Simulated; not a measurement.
## Where the muon stops in Li2O

Aim: the sites at which an implanted muon comes to rest in Li2O, and what a muon-spin experiment would see there. The muon is a hydrogen atom in the runs.

Method: DFT, PBE, plane-wave PAW, PAW set soft_1, spin-polarised where the cell is neutral, scalar-relativistic.

In doubt: warnings of the run leave room for a lower electronic state (step 3), so energies may not be the lowest and differences between runs may mislead.

## Step 1: The structure

The cell holds 25 atoms: 8 O, 16 Li and 1 H. Cell: a = 6.763 Å, b = 6.763 Å, c = 6.763 Å, α = 64.8°, β = 64.8°, γ = 64.8°. It derives from Li2O. Nearest the centre at fractional (0.256, 0.256, 0.242): H25 at 0.00 Å, Li17 at 1.97 Å, Li9 at 2.01 Å, Li21 at 2.15 Å, Li10 at 2.16 Å, Li11 at 2.16 Å, Li19 at 2.23 Å, Li18 at 2.23 Å. The cell carries charge +1.

## Step 2: Start at (0.256, 0.256, 0.242), cell charge +1

The muon is put into a void, 1.97 Å from the nearest atom. The cell has one electron fewer, as for a bare positive muon.

input.yaml

```yaml
crystal:
  lattice:
    - [0.0, 4.18463475, -5.31333333]
    - [3.624, -2.09231738, -5.31333333]
    - [-3.624, -2.09231738, -5.31333333]
  atoms:
    - { symbol: O, position: [0.5, 0.5, 0.5] }
    - { symbol: O, position: [0.0, 0.5, 0.5] }
    - { symbol: O, position: [0.5, 0.0, 0.5] }
    - { symbol: O, position: [0.0, 0.0, 0.5] }
    - { symbol: O, position: [0.5, 0.5, 0.0] }
    - { symbol: O, position: [0.0, 0.5, 0.0] }
    - { symbol: O, position: [0.5, 0.0, 0.0] }
    - { symbol: O, position: [0.0, 0.0, 0.0] }
    - { symbol: Li, position: [0.125, 0.125, 0.125] }
    - { symbol: Li, position: [0.625, 0.125, 0.125] }
    - { symbol: Li, position: [0.125, 0.625, 0.125] }
    - { symbol: Li, position: [0.625, 0.625, 0.125] }
    - { symbol: Li, position: [0.125, 0.125, 0.625] }
    - { symbol: Li, position: [0.625, 0.125, 0.625] }
    - { symbol: Li, position: [0.125, 0.625, 0.625] }
    - { symbol: Li, position: [0.625, 0.625, 0.625] }
    - { symbol: Li, position: [0.375, 0.375, 0.375] }
    - { symbol: Li, position: [0.875, 0.375, 0.375] }
    - { symbol: Li, position: [0.375, 0.875, 0.375] }
    - { symbol: Li, position: [0.875, 0.875, 0.375] }
    - { symbol: Li, position: [0.375, 0.375, 0.875] }
    - { symbol: Li, position: [0.875, 0.375, 0.875] }
    - { symbol: Li, position: [0.375, 0.875, 0.875] }
    - { symbol: Li, position: [0.875, 0.875, 0.875] }
    - { symbol: H, position: [0.25603, 0.25576, 0.24197] }
total_charge: 1
kpoints:
  mp_grid: { grid: [2, 2, 2] }
scf:
  lower_state_search: "off"
  occupations: { method: fermi_dirac, width: 0.02 }
hamiltonian:
  xc: pbe
  pseudopotentials: { kind: paw, paw: { folder: soft_1 } }
output:
  forces: true
# [... lines on directions and stored grids left out ...]
relax:
  f_tol: 0.03
  max_steps: 35
```

Command:

```bash
dft run input.yaml --threads 4 --pin off --max-ram 8192MiB --backend cpu --events-out ev --progress --plain --runs-dir out
```

Numbers of over 12 decimals in the logs are rounded to 6 here.

The program printed:

```text
Engine: dft, aarch64-unknown-linux-gnu
Pseudopotentials: kind: paw
Pseudopotential: O, paw, valence charge 6, recommended cutoff 420 eV (normal), soft_1/O.paw
Pseudopotential: Li, paw, valence charge 3, recommended cutoff 420 eV (normal), soft_1/Li.paw
Pseudopotential: H, paw, valence charge 1, recommended cutoff 420 eV (normal), soft_1/H.paw
Functional definition: PBE
  parameter kappa = 0.804
  parameter beta = 0.066725
  exchange = pbe_x(kappa = kappa, mu = beta*pi^2/3)
  correlation = pbe_c(beta = beta)
Crystal: 25 atoms, lattice volume = 241.732 Å³
Basis set: ecut = 420 eV, 4733 PW (Γ), exchange–correlation on 96×96×96 points (8 copies of the dense FFT grid, shifted against one another)
Bands: 73, of which v1, the nominal top of the filled ones, is band 48 counted from 1 (47 counted from 0)
Symmetry: 1 space group operations
Space group: P1 (ITA 1), of the structure as read, at distance tolerance 6.2e-5 Å
k-points: 8
Non-local potential: O, projectors of the file, l = 0: 2, l = 1: 2, l = 2: 1
Non-local potential: Li, projectors of the file, l = 0: 3, l = 1: 2, l = 2: 1
Non-local potential: H, projectors of the file, l = 0: 2, l = 1: 1
PAW form: soft (Blöchl's): semilocal exchange-correlation on the pseudo side does not see the compensation charge
PAW one-centre angular grid: O, 110 points (default); XC on 64 Gauss nodes
PAW one-centre angular grid: Li, 110 points (default); XC on 96 Gauss nodes
PAW one-centre angular grid: H, 110 points (default); XC on 64 Gauss nodes
Initial density: superposition of atomic densities (chi_scale 0.1, normalization cell, long waves kept (reshape's long-wave potential 0.00 eV rms))
Initial wavefunctions: pseudopotential atomic-orbital guess
Functional: x = pbe(κ = 0.804, μ = 0.219515), c = pbe(β = 0.066725)
SCF iter   1: F=—  HF=-7852.393743 eV  |F-HF|=—  |Δ(HF+E_count)|=         —  Δρ=5.10e-2  dr2=4.77e0  ethr=3.10e-3  ⟨swp⟩=5.9  Hψ=2451  notcnv=0  defer=70
preconditioner: auto → Resta (q_TF=auto, 2.339 Å⁻¹)  ε∞=3.0  [insulator: Δε(μ)=0.435 eV  Ē_g=13.387 eV  σ=0.020 eV  W_gap=1.00  n_scr=56 (ndim 8)  ℏωp=19.1 eV  f_vac=0.000  D(μ)=0.00/eV (n_scr^D=0)  ε∞_Penn≈3.0]
SCF iter   2: F=—  HF=-7852.718851 eV  |F-HF|=—  |Δ(HF+E_count)|=   3.25e-1  Δρ=3.00e-2  dr2=1.99e0  ethr=3.10e-3  ⟨swp⟩=2.0  Hψ=733  notcnv=0  defer=139
SCF iter   3: F=—  HF=-7852.967980 eV  |F-HF|=—  |Δ(HF+E_count)|=   2.49e-1  Δρ=8.04e-3  dr2=1.53e-1  ethr=2.08e-3  ⟨swp⟩=2.0  Hψ=698  notcnv=0  defer=139
SCF iter   4: F=—  HF=-7852.954526 eV  |F-HF|=—  |Δ(HF+E_count)|=   1.35e-2  Δρ=2.10e-3  dr2=1.58e-2  ethr=1.60e-4  ⟨swp⟩=2.0  Hψ=734  notcnv=0  defer=139
SCF iter   5: F=—  HF=-7852.963011 eV  |F-HF|=—  |Δ(HF+E_count)|=   8.49e-3  Δρ=1.86e-3  dr2=1.06e-2  ethr=1.64e-5  ⟨swp⟩=2.0  Hψ=698  notcnv=0  defer=139
[...]
relax step  26: F+E_penalty+E_count = -7856.53833244 eV  Δ(F+E_penalty+E_count) = -1.174e-3 eV  max|allowed force component| = 3.858e-3 eV/Å  Δτ_max = 0.0472 Å  (6 SCF iters, accepted)
NSCF: frozen V_eff on 8 k-points
[...]
SCF converged after 6 iterations
Free energy (F): -7856.538332 eV
Harris-Foulkes:  -7856.538332 eV  (|F-HF|=9.61e-10)
Internal energy: -7856.538332 eV  (E = F + TS)
E sigma→0 (E₀):  -7856.538332 eV
Fermi energy:    3.358355 eV
[...]
--- Forces (eV/Å), atoms counted from 1 ---
  atom   1  O     -0.00080032    -0.00171876    -0.00122080
  atom   2  O      0.00037465    -0.00155711     0.00054809
  atom   3  O      0.00146122    -0.00020842     0.00111742
  atom   4  O      0.00050963     0.00221385    -0.00153524
  atom   5  O     -0.00182422    -0.00225997     0.00125581
  atom   6  O     -0.00286848    -0.00048093     0.00295459
  atom   7  O     -0.00160836    -0.00191227     0.00178236
  atom   8  O      0.00324374    -0.00063243     0.00009289
[...]
atom  22  Li     0.00199051     0.00018796    -0.00385848
  atom  23  Li    -0.00066111     0.00167643     0.00289451
  atom  24  Li    -0.00278725     0.00199351    -0.00136777
  atom  25  H     -0.00071025     0.00134271    -0.00156694
  max |Σ_I F_I| component: 5.76e-5 eV/Å
--- Band table (eV; the first three rows and the last of 8) ---
  k-point 0: bands = [... 44 lower, 1.5306, 1.5636, 1.5950, 1.6840, 5.0281, 6.0881, 6.6079, 6.8719, ... 21 higher]
  k-point 1: bands = [... 44 lower, 1.4087, 1.5105, 1.5726, 1.6373, 5.9178, 6.9375, 7.2242, 7.5560, ... 21 higher]
  k-point 2: bands = [... 44 lower, 1.3563, 1.5234, 1.5694, 1.6410, 5.8559, 6.7949, 7.1073, 7.5712, ... 21 higher]
  k-point 7: bands = [... 44 lower, 1.2946, 1.3903, 1.4695, 1.5397, 5.9011, 6.8748, 7.1007, 7.3799, ... 21 higher]
--- Relaxed structure (26 steps of the walk, 24 accepted, 0 SCFs on fresh bases) ---
  F+E_penalty+E_count = -7856.53833244 eV   max|allowed force component| = 3.858e-3 eV/Å
  atoms:
    - { symbol: O, position: [0.470856, 0.470200, 0.523446] }
    - { symbol: O, position: [-0.00730937, 0.524418, 0.495544] }
    - { symbol: O, position: [0.473213, -0.023258, 0.543899] }
    - { symbol: O, position: [-0.011614, -0.00120725, 0.498612] }
    - { symbol: O, position: [0.554825, 0.501258, -0.034504] }
    - { symbol: O, position: [-0.017232, 0.470220, 0.049023] }
    - { symbol: O, position: [0.507717, 0.028350, -0.015387] }
    - { symbol: O, position: [-0.000420054, -0.031357, 0.00285704] }
    - { symbol: Li, position: [0.057032, 0.115634, 0.149863] }
    - { symbol: Li, position: [0.692047, 0.148809, 0.021192] }
    - { symbol: Li, position: [0.038642, 0.655209, 0.165850] }
    - { symbol: Li, position: [0.644680, 0.523807, 0.202072] }
    - { symbol: Li, position: [0.137937, 0.00200326, 0.684268] }
    - { symbol: Li, position: [0.629218, 0.137069, 0.633924] }
    - { symbol: Li, position: [0.164884, 0.678594, 0.516444] }
    - { symbol: Li, position: [0.578569, 0.620923, 0.622020] }
[...]
- { symbol: Li, position: [0.317598, 0.354724, 0.871968] }
    - { symbol: Li, position: [0.899464, 0.437689, 0.824257] }
    - { symbol: Li, position: [0.398064, 0.877718, 0.888712] }
    - { symbol: Li, position: [0.843743, 0.830144, 0.899786] }
    - { symbol: H, position: [0.412651, 0.467552, 0.069809] }
```

It took 49 s on 4 threads of Arm Neoverse V1, shared host; peak memory 0.76 GiB; 3 min of CPU time.

Relaxation path (22 of 26):

```csv
step,energy less that of the first step (eV),largest force component (eV/Å)
1,0.0000,0.3616
2,-0.0523,0.1734
3,-0.1174,0.2117
5,-0.5312,0.8541
6,-1.1763,1.9200
7,-2.4817,2.6660
8,-1.4307,14.1088
9,-2.9069,1.7099
11,-3.1150,0.2958
12,-3.1182,0.2281
13,-3.1920,0.2276
14,-3.2614,0.2393
15,-3.2945,0.3412
16,-3.3754,0.0423
18,-3.4101,0.2813
19,-3.3888,0.8724
20,-3.4407,0.1691
21,-3.4609,0.3686
22,-3.4956,0.3423
24,-3.5457,0.1260
25,-3.5747,0.0428
26,-3.5759,0.0039
```

Relaxation steps 8, 19 were tried and not accepted.

The atoms that moved most (Å):

```
atom      dx      dy      dz  length
 H25   1.391   0.572  -1.043   1.831
Li13  -0.661   0.187   0.270   0.738
Li17  -0.638  -0.338   0.050   0.724
Li12  -0.646   0.133   0.024   0.660
Li15   0.588   0.282   0.080   0.657
Li10   0.462   0.448   0.069   0.648
Li19   0.530   0.076  -0.220   0.579
Li11  -0.039  -0.510   0.081   0.518
```

The relaxed structure:

```cif
data_structure
_symmetry_space_group_name_H-M 'P 1'
_symmetry_Int_Tables_number 1
_cell_length_a 6.7633
_cell_length_b 6.7633
_cell_length_c 6.7633
_cell_angle_alpha 64.800
_cell_angle_beta 64.800
_cell_angle_gamma 64.800
_cell_volume 241.73
loop_
_atom_site_label
_atom_site_type_symbol
_atom_site_fract_x
_atom_site_fract_y
_atom_site_fract_z
_atom_site_occupancy
O1 O 0.47086 0.47020 0.52345 1
O2 O 0.99269 0.52442 0.49554 1
O3 O 0.47321 0.97674 0.54390 1
O4 O 0.98839 0.99879 0.49861 1
O5 O 0.55482 0.50126 0.96550 1
O6 O 0.98277 0.47022 0.04902 1
O7 O 0.50772 0.02835 0.98461 1
O8 O 0.99958 0.96864 0.00286 1
Li9 Li 0.05703 0.11563 0.14986 1
Li10 Li 0.69205 0.14881 0.02119 1
Li11 Li 0.03864 0.65521 0.16585 1
Li12 Li 0.64468 0.52381 0.20207 1
Li13 Li 0.13794 0.00200 0.68427 1
Li14 Li 0.62922 0.13707 0.63392 1
Li15 Li 0.16488 0.67859 0.51644 1
Li16 Li 0.57857 0.62092 0.62202 1
Li17 Li 0.31800 0.31074 0.48680 1
Li18 Li 0.93605 0.33016 0.40150 1
Li19 Li 0.40085 0.95584 0.30963 1
Li20 Li 0.81657 0.87052 0.43039 1
Li21 Li 0.31760 0.35472 0.87197 1
Li22 Li 0.89946 0.43769 0.82426 1
Li23 Li 0.39806 0.87772 0.88871 1
Li24 Li 0.84374 0.83014 0.89979 1
H25 H 0.41265 0.46755 0.06981 1
```

Nearest to the muon at the end: O 0.97 Å, Li 2.19 Å, Li 2.22 Å, Li 2.24 Å, Li 2.32 Å, Li 2.45 Å. The second moment of the nuclear dipoles gives a zero-field width Δ of 0.331 μs⁻¹.

## Step 3: Start at (0.256, 0.256, 0.242), neutral cell

The muon is put into a void, 1.97 Å from the nearest atom. The cell keeps the electron, as for muonium.

Edit input.yaml of step 2 so:

```diff
@@ -30,4 +30,5 @@
     - { symbol: Li, position: [0.875, 0.875, 0.875] }
-    - { symbol: H, position: [0.25603, 0.25576, 0.24197] }
-total_charge: 1
+    - { symbol: H, position: [0.25603, 0.25576, 0.24197], spin: 0.8 }
+magnetization:
+  spin_polarized: true
 kpoints:
```

The program printed:

```text
[...]
Crystal: 25 atoms, lattice volume = 241.732 Å³
Basis set: ecut = 420 eV, 4733 PW (Γ), exchange–correlation on 96×96×96 points (8 copies of the dense FFT grid, shifted against one another)
Bands: 74, of which v1, the nominal top of the filled ones, is band 49 counted from 1 (48 counted from 0)
Symmetry: 1 space group operations
[...]
k-points: 8
[...]
Starting moments: Σ|m| = 0.8 μB on 1 of 25 sites
[...]
SCF iter   1: F=—  HF=-7850.231316 eV  |F-HF|=—  |Δ(HF+E_count)|=         —  Δρ=2.55e-2 (↑2.30e-2 ↓2.55e-2)  dr2=3.46e0  dr2_m=5.02e-2  M=1.000 μB ∫|m|=1.012 μB  β_m=0.30  ethr=3.10e-3  ⟨swp⟩=6.3  Hψ=5249  notcnv=0  defer=128
[...]
spin=Collinear: Resta preconditioning applied to the charge; magnetization (m = ρ↑ − ρ↓) channel mixes plain (no charge-response kernel on spin).
[...]
- { symbol: O, position: [0.506541, 0.506530, -0.010135] }
    - { symbol: O, position: [-0.00605815, 0.510033, -0.00662053] }
    - { symbol: O, position: [0.510045, -0.00606882, -0.00662063] }
    - { symbol: O, position: [0.00116218, 0.00115018, 0.000579774] }
    - { symbol: Li, position: [0.123483, 0.123473, 0.122984] }
    - { symbol: Li, position: [0.620064, 0.124673, 0.124044] }
    - { symbol: Li, position: [0.124684, 0.620054, 0.124042] }
    - { symbol: Li, position: [0.626846, 0.626834, 0.119842] }
    - { symbol: Li, position: [0.124623, 0.124610, 0.619504] }
    - { symbol: Li, position: [0.626898, 0.120392, 0.626279] }
    - { symbol: Li, position: [0.120402, 0.626887, 0.626280] }
    - { symbol: Li, position: [0.622834, 0.622824, 0.622319] }
[...]
- { symbol: Li, position: [0.375835, 0.375823, 0.879855] }
    - { symbol: Li, position: [0.873652, 0.380069, 0.873037] }
    - { symbol: Li, position: [0.380080, 0.873642, 0.873038] }
    - { symbol: Li, position: [0.877616, 0.877607, 0.877106] }
    - { symbol: H, position: [0.250190, 0.250182, 0.249765] }
[key lines of the parts left out:]
SCF converged after 6 iterations
Magnetization: 0.7501 μB (48.8750 up, 48.1250 down)
Free energy (F): -7850.770696 eV
Fermi energy:    2.447181 eV
```

The job ended after 69 s (4 threads; peak memory 1.2 GiB).

Step by step:

| step | energy less that of the first step (eV) | largest force component (eV/Å) |
| --- | --- | --- |
| 1 | 0.0000 | 0.3621 |
| 2 | -0.0813 | 0.1113 |
| 3 | -0.1032 | 0.0702 |
| 4 | -0.1082 | 0.0577 |
| 5 | -0.1112 | 0.0407 |
| 6 | -0.1114 | 0.0317 |
| 7 | -0.1120 | 0.0025 |

The atoms that moved most (Å):

| atom | dx | dy | dz | length |
| --- | --- | --- | --- | --- |
| O5 | 0.060 | 0.035 | -0.016 | 0.071 |
| O7 | 0.002 | 0.069 | 0.014 | 0.070 |
| O6 | 0.060 | -0.032 | 0.014 | 0.070 |
| O3 | -0.056 | 0.035 | -0.016 | 0.068 |
| O2 | 0.002 | -0.066 | -0.016 | 0.068 |
| O4 | -0.056 | -0.032 | 0.014 | 0.067 |
| H25 | -0.048 | -0.029 | 0.019 | 0.060 |
| Li18 | 0.002 | 0.020 | -0.035 | 0.040 |

The relaxed structure:

```xyz
25
Lattice="0.0000 4.1846 -5.3133 3.6240 -2.0923 -5.3133 -3.6240 -2.0923 -5.3133" Properties=species:S:1:pos:R:3 pbc="T T T"
O     0.0021    0.0012   -7.9562
O     0.0020   -2.1585   -5.3291
O    -1.8683    1.0811   -5.3291
O    -1.8683   -1.0786   -2.6424
O     1.8724    1.0811   -5.3289
O     1.8724   -1.0787   -2.6426
O     0.0020    2.1609   -2.6426
O     0.0021    0.0012   -0.0154
Li    0.0018    0.0011   -1.9656
Li    0.0023    2.0743   -4.6161
Li    1.7975   -1.0351   -4.6161
Li    1.8373    1.0608   -7.2980
Li   -1.7935   -1.0354   -4.6159
Li   -1.8333    1.0611   -7.2982
Li    0.0022   -2.1182   -7.2982
Li    0.0018    0.0011   -9.9252
Li    0.0017    0.0010   -6.0060
Li    0.0023    2.1126   -8.6690
Li    1.8307   -1.0543   -8.6690
Li    1.7905    1.0338  -11.2999
Li   -1.8266   -1.0545   -8.6688
Li   -1.7865    1.0340  -11.3002
Li    0.0022   -2.0641  -11.3002
Li    0.0018    0.0011  -13.9864
H     0.0015    0.0009   -3.9857
```

Nearest to the muon at the end: Li 2.02 Å, Li 2.02 Å, Li 2.17 Å, Li 2.17 Å, Li 2.17 Å, Li 2.17 Å. The cell's moment is 0.75 μB: the electron is only partly bound, so no coupling is read.

## Step 4: Start at (0.357, 0.500, 0.486), cell charge +1

The muon is put 1.01 Å from its nearest atom, a rough guess at a bonding site. The cell has one electron fewer, as for a bare positive muon.

Edit input.yaml of step 3 so:

```diff
@@ -30,5 +30,4 @@
     - { symbol: Li, position: [0.875, 0.875, 0.875] }
-    - { symbol: H, position: [0.25603, 0.25576, 0.24197], spin: 0.8 }
-magnetization:
-  spin_polarized: true
+    - { symbol: H, position: [0.35697, 0.49978, 0.48598] }
+total_charge: 1
 kpoints:
@@ -43,3 +42,2 @@
   forces: true
-# [... lines on directions and stored grids left out ...]
 relax:
```

The program printed:

```text
[...]
Crystal: 25 atoms, lattice volume = 241.732 Å³
Basis set: ecut = 420 eV, 4733 PW (Γ), exchange–correlation on 96×96×96 points (8 copies of the dense FFT grid, shifted against one another)
Bands: 73, of which v1, the nominal top of the filled ones, is band 48 counted from 1 (47 counted from 0)
Symmetry: 1 space group operations
[...]
k-points: 8
[...]
SCF iter   1: F=—  HF=-7854.357134 eV  |F-HF|=—  |Δ(HF+E_count)|=         —  Δρ=5.42e-2  dr2=6.56e0  ethr=3.10e-3  ⟨swp⟩=5.5  Hψ=2396  notcnv=0  defer=79
[...]
SCF iter   7: F=-7854.310513 eV  HF=-7854.310514 eV  |F-HF|=8.98e-7  |Δ(HF+E_count)|=   1.44e-6  Δρ=3.61e-5  dr2=3.58e-6  ethr=2.34e-8  ⟨swp⟩=4.0  Hψ=1302  notcnv=0
SCF 1 converged in 7 iterations: F = -7854.310513 eV  dr2 = 3.58e-6
[...]
- { symbol: O, position: [0.011175, -0.0061437, 0.468836] }
    - { symbol: O, position: [0.502387, 0.457839, 0.019379] }
    - { symbol: O, position: [-0.039346, 0.520819, 0.010440] }
    - { symbol: O, position: [0.506251, -0.021608, 0.025082] }
    - { symbol: O, position: [0.00676994, 0.0014825, -0.00818057] }
    - { symbol: Li, position: [0.075379, 0.169188, 0.128773] }
    - { symbol: Li, position: [0.623427, 0.121322, 0.170758] }
    - { symbol: Li, position: [0.190072, 0.610276, 0.023427] }
    - { symbol: Li, position: [0.612109, 0.617581, 0.101366] }
    - { symbol: Li, position: [0.098209, 0.080776, 0.649382] }
    - { symbol: Li, position: [0.678699, 0.102453, 0.551729] }
    - { symbol: Li, position: [0.015501, 0.669849, 0.678005] }
    - { symbol: Li, position: [0.620837, 0.664959, 0.617528] }
[...]
- { symbol: Li, position: [0.476457, 0.295535, 0.866584] }
    - { symbol: Li, position: [0.867123, 0.362251, 0.866697] }
    - { symbol: Li, position: [0.352715, 0.954279, 0.859973] }
    - { symbol: Li, position: [0.827924, 0.859665, 0.968376] }
    - { symbol: H, position: [0.396509, 0.534625, 0.520895] }
[key lines of the parts left out:]
SCF converged after 6 iterations
Free energy (F): -7856.473565 eV
Fermi energy:    3.387384 eV
```

It took 22 s on 4 threads; peak memory 0.74 GiB.

The steps of the relaxation:

```
step  energy less that of the first step (eV)  largest force component (eV/Å)
   1                                   0.0000                          4.0902
   2                                  -1.2330                          2.0428
   3                                  -1.7168                          0.7905
   4                                  -1.8416                          0.3554
   5                                  -1.9287                          0.1064
   6                                  -1.9097                          1.0817
   7                                  -1.9779                          0.0989
   8                                  -2.0050                          0.3617
   9                                  -2.0661                          0.2675
  10                                  -2.1165                          0.1970
  11                                  -2.1102                          0.2898
  12                                  -2.1484                          0.0611
  13                                  -2.1621                          0.0163
  14                                  -2.1631                          0.0263
```

Relaxation steps 6, 11 were tried and not accepted.

The atoms that moved most (Å):

```csv
atom,dx,dy,dz,length
Li20,0.030,0.719,-0.011,0.720
Li15,-0.030,-0.663,0.062,0.666
Li21,-0.257,0.608,-0.072,0.665
Li11,0.315,0.516,0.272,0.663
H25,0.000,0.019,-0.581,0.581
Li24,-0.394,-0.360,-0.165,0.559
Li14,0.184,0.425,0.224,0.514
Li23,0.342,-0.228,-0.223,0.467
```

Nearest to the muon at the end: O 0.97 Å, Li 2.12 Å, Li 2.26 Å, Li 2.34 Å, Li 2.38 Å, Li 2.45 Å. The second moment of the nuclear dipoles gives a zero-field width Δ of 0.325 μs⁻¹.

(Part 1 of 2 ends here.)

[Logs are printed without paths, hosts, clocks, repeated set-up lines and the standing remarks that a program may print on its own settings, such as how far it seeks lower states.]

[Hosts, paths, dates, database ids (printed as entryN), source tags and the programs' standing remarks are cut or masked in the printed files.]
